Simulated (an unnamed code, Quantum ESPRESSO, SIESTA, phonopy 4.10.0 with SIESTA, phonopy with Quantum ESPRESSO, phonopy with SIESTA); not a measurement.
# BN (P6_3/mmc): converging finite-displacement phonons, part 2 of 2

Which setting is enough for the force constants of BN (P6_3/mmc)?

Quantum ESPRESSO 7.5; DFT LDA, scalar-relativistic, plane waves, JTH PAW pseudopotentials (first level; the others are named where they enter).

So far, highest optical zone-centre mode (no LO-TO term) (cm⁻¹): step 5 (force constants by phonopy, Quantum ESPRESSO LDA (own cell)) 1387; step 7 (from forces to phonons, cutoff 600 Ry) 1450; step 10 (force constants by phonopy, cutoff 80 Ry) 1461; step 13 (force constants by phonopy, cutoff 150 Ry) 1452; step 16 (from forces to phonons, cutoff 250 Ry) 1452.

The database entry behind the starting cell differs from later determinations by our own check (about 0.3 % short, minor phase), so it need not match the best structure at ambient conditions.

### Step 17. Side by side: Quantum ESPRESSO LDA JTH PAW 50 (own cell) and SIESTA LDA DZP, grid 250 Ry (continued)

Mode numbers are those of the first run; the acoustic modes at Γ are left out. Frequencies side by side, by row:

| q (reciprocal lattice) | mode | Quantum ESPRESSO LDA JTH PAW 50 (own cell) (cm⁻¹) | SIESTA LDA DZP, grid 250 Ry (cm⁻¹) |
| --- | --- | --- | --- |
| 0 0 0 | 4 | 52.33 | 84.17 |
| 0 0 0 | 5 | 52.33 | 84.17 |
| 0 0 0 | 6 | 121.2 | 120.6 |
| 0 0 0 | 7 | 748.6 | 724 |
| 0 0 0 | 8 | 810.5 | 788.7 |
| 0 0 0 | 9 | 1387 | 1451 |
| 0 0 0 | 10 | 1387 | 1451 |
| 0 0 0 | 11 | 1387 | 1452 |
| 0 0 0 | 12 | 1387 | 1452 |

The largest difference on the solved modes is 64.2 cm⁻¹, 4.6 % of the first level's highest frequency, between 1387 and 1452 cm⁻¹ as paired by rank.

### Step 18. Forces on displaced atoms, cutoff 400 Ry

forces.py

```python
import os
import numpy as np
from ase.io import read, write
from ase.units import Rydberg
from ase.calculators.siesta import Siesta
from ase.calculators.siesta.parameters import Species
from glob import glob

def calculator(label):
    return Siesta(label='siesta', directory=label, command='mpirun -n 4 siesta < PREFIX.fdf > PREFIX.out', xc='PW92', basis_set='DZP',
                  energy_shift=0.005 * Rydberg, mesh_cutoff=400 * Rydberg, spin='non-polarized', pseudo_path=os.path.abspath('pseudo'), symlink_pseudos=True,
                  species=[Species(symbol=e, basis_set='DZP', pseudopotential=e + '.psml') for e in ['B', 'N']],
                  fdf_arguments={'kgrid.MonkhorstPack': ['9 0 0 0.0', '0 9 0 0.0', '0 0 4 0.0'], 'SCF.DM.Tolerance': 1e-6, 'MaxSCFIterations': 200, 'SCF.MustConverge': True,
                                 'ElectronicTemperature': '0.01 eV', 'SCF.Mixer.Weight': 0.2, 'SCF.Mixer.History': 8, 'Diag.ParallelOverK': True})

forces = []
for name in sorted(glob('POSCAR-*')):
    atoms = read(name, format='vasp')
    atoms.calc = calculator(name.replace('POSCAR', 'disp'))
    forces.append(atoms.get_forces())
    print(name, 'energy', round(atoms.get_potential_energy(), 6), 'eV  largest force', round(float(abs(forces[-1]).max()), 5), 'eV/A', flush=True)
np.save('forces.npy', np.array(forces))
```

POSCAR

```
B  N 
 1.0000000000000000
     2.4876732072089536    0.0000000000000000    0.0000000000000000
    -1.2438366036044768    2.1543881937568634    0.0000000000000000
     0.0000000000000000    0.0000000000000000    6.4313545000000021
 B   N  
   2   2
Direct
  0.3333333333333333  0.6666666666666666  0.2500000000000000
  0.6666666666666666  0.3333333333333333  0.7500000000000000
  0.3333333333333333  0.6666666666666666  0.7500000000000000
  0.6666666666666666  0.3333333333333333  0.2500000000000000
```

displace.py

```python
import phonopy
from phonopy.interface.calculator import read_crystal_structure, write_supercells_with_displacements

cell, info = read_crystal_structure('POSCAR', interface_mode='vasp')
ph = phonopy.Phonopy(cell, supercell_matrix=[1, 1, 1], primitive_matrix='P')
ph.generate_displacements(distance=0.02)
write_supercells_with_displacements('vasp', ph.supercell, ph.supercells_with_displacements)
ph.save('phonopy_disp.yaml')
print(len(ph.supercells_with_displacements), 'displaced supercells of', len(ph.supercell), 'atoms')
```

Run with:

```
> python displace.py
> python forces.py
```

The largest force component is 0.34 eV/Å.

### Step 19. From forces to phonons, cutoff 400 Ry

phonons.py

```python
import numpy as np
import phonopy

ph = phonopy.load('phonopy_disp.yaml', produce_fc=False, is_nac=False)
f = np.load('forces.npy')
ph.forces = f - f.mean(axis=1, keepdims=True)
ph.produce_force_constants()
ph.symmetrize_force_constants()
ph.run_qpoints([[0, 0, 0]])
print('THz', np.round(ph.qpoints.frequencies[0], 3))
ph.set_irreps([0, 0, 0], degeneracy_tolerance=0.05)
ph.show_irreps()
```

Run with:

```
> python phonons.py
```

The highest optical mode goes from 1387 cm⁻¹ in the first run to 1451 cm⁻¹ in the same cell.

### Step 20. The two compared: Quantum ESPRESSO LDA JTH PAW 50 (own cell) and SIESTA LDA DZP, grid 400 Ry

Numbers from this step:

| Property | Result |
| --- | --- |
| root-mean-square difference | 45.43 cm⁻¹ |
| largest difference | 63.6 cm⁻¹ |

Mode numbers are those of the first run; the acoustic modes at Γ are left out. Frequencies side by side, by row:

| q (reciprocal lattice) | mode | Quantum ESPRESSO LDA JTH PAW 50 (own cell) (cm⁻¹) | SIESTA LDA DZP, grid 400 Ry (cm⁻¹) |
| --- | --- | --- | --- |
| 0 0 0 | 4 | 52.33 | 77.72 |
| 0 0 0 | 5 | 52.33 | 77.72 |
| 0 0 0 | 6 | 121.2 | 116.4 |
| 0 0 0 | 7 | 748.6 | 723.4 |
| 0 0 0 | 8 | 810.5 | 787.5 |
| 0 0 0 | 9 | 1387 | 1451 |
| 0 0 0 | 10 | 1387 | 1451 |
| 0 0 0 | 11 | 1387 | 1451 |
| 0 0 0 | 12 | 1387 | 1451 |

The largest difference on the solved modes is 63.6 cm⁻¹, 4.6 % of the first level's highest frequency, between 1387 and 1451 cm⁻¹ as paired by rank.

### Step 21. All levels side by side

Results are set side by side.

Optical modes at the zone centre, no LO-TO term. Levels:

| level | volume (Å³/atom) | highest (cm⁻¹) | median (cm⁻¹) | lowest optical (cm⁻¹) | imaginary modes |
| --- | --- | --- | --- | --- | --- |
| Quantum ESPRESSO LDA JTH PAW 50 (own cell) | 8.617 | 1387 | 810.5 | 52.3 | 0 |
| SIESTA LDA DZP, grid 600 Ry | 8.617 | 1450 | 788.3 | 61.9 | 0 |
| SIESTA LDA DZP, grid 80 Ry | 8.617 | 1461 | 800.5 | 178.6 | 0 |
| SIESTA LDA DZP, grid 150 Ry | 8.617 | 1452 | 788.6 | 79.9 | 0 |
| SIESTA LDA DZP, grid 250 Ry | 8.617 | 1452 | 788.7 | 84.2 | 0 |
| SIESTA LDA DZP, grid 400 Ry | 8.617 | 1451 | 787.5 | 77.7 | 0 |

The highest mode spans 1387.3 to 1461.0 cm⁻¹ over the rows.

### Step 22. Outcome

- space group after relaxation: P6_3/mmc
- highest and lowest optical mode, Quantum ESPRESSO LDA JTH PAW 50 (own cell): 1387 and 52 cm⁻¹
- highest and lowest optical mode, SIESTA LDA DZP, grid 600 Ry: 1450 and 62 cm⁻¹
- highest and lowest optical mode, SIESTA LDA DZP, grid 80 Ry: 1461 and 179 cm⁻¹
- highest and lowest optical mode, SIESTA LDA DZP, grid 150 Ry: 1452 and 80 cm⁻¹
- highest and lowest optical mode, SIESTA LDA DZP, grid 250 Ry: 1452 and 84 cm⁻¹
- highest and lowest optical mode, SIESTA LDA DZP, grid 400 Ry: 1451 and 78 cm⁻¹
- highest optical zone-centre mode (no LO-TO term) (first level): 1387 cm⁻¹

In words: No other member holds the modes within 14 cm⁻¹ of grid 600 Ry; the nearest moves one by 15.8 cm⁻¹, so the series doesn't show convergence. Against the plane-wave reference grid 600 Ry misses by 3.1 % of its highest frequency (root mean square), an offset that the series doesn't resolve (program, basis, potentials). With Quantum ESPRESSO LDA the optical modes of BN at the zone centre run from 52 to 1387 cm⁻¹, so it is stable at Γ. Without the LO-TO term the highest polar mode is the transverse one. No row of the table has an imaginary mode at the zone centre; other wavevectors were not solved. All members share one cell. These are harmonic frequencies at zero temperature: anharmonic shifts and linewidths and thermal expansion are left out. The unnamed code's run uses PAW files made for PBE under another functional.

[Host names and launcher messages were left out of these logs when they were recorded.]

[Logs are printed without paths, hosts, clocks, repeated set-up lines and the standing remarks that a program may print on its own settings, such as how far it seeks lower states.]

[Hosts, paths, dates, database ids (printed as entryN), source tags and the programs' standing remarks are cut or masked in the printed files.]
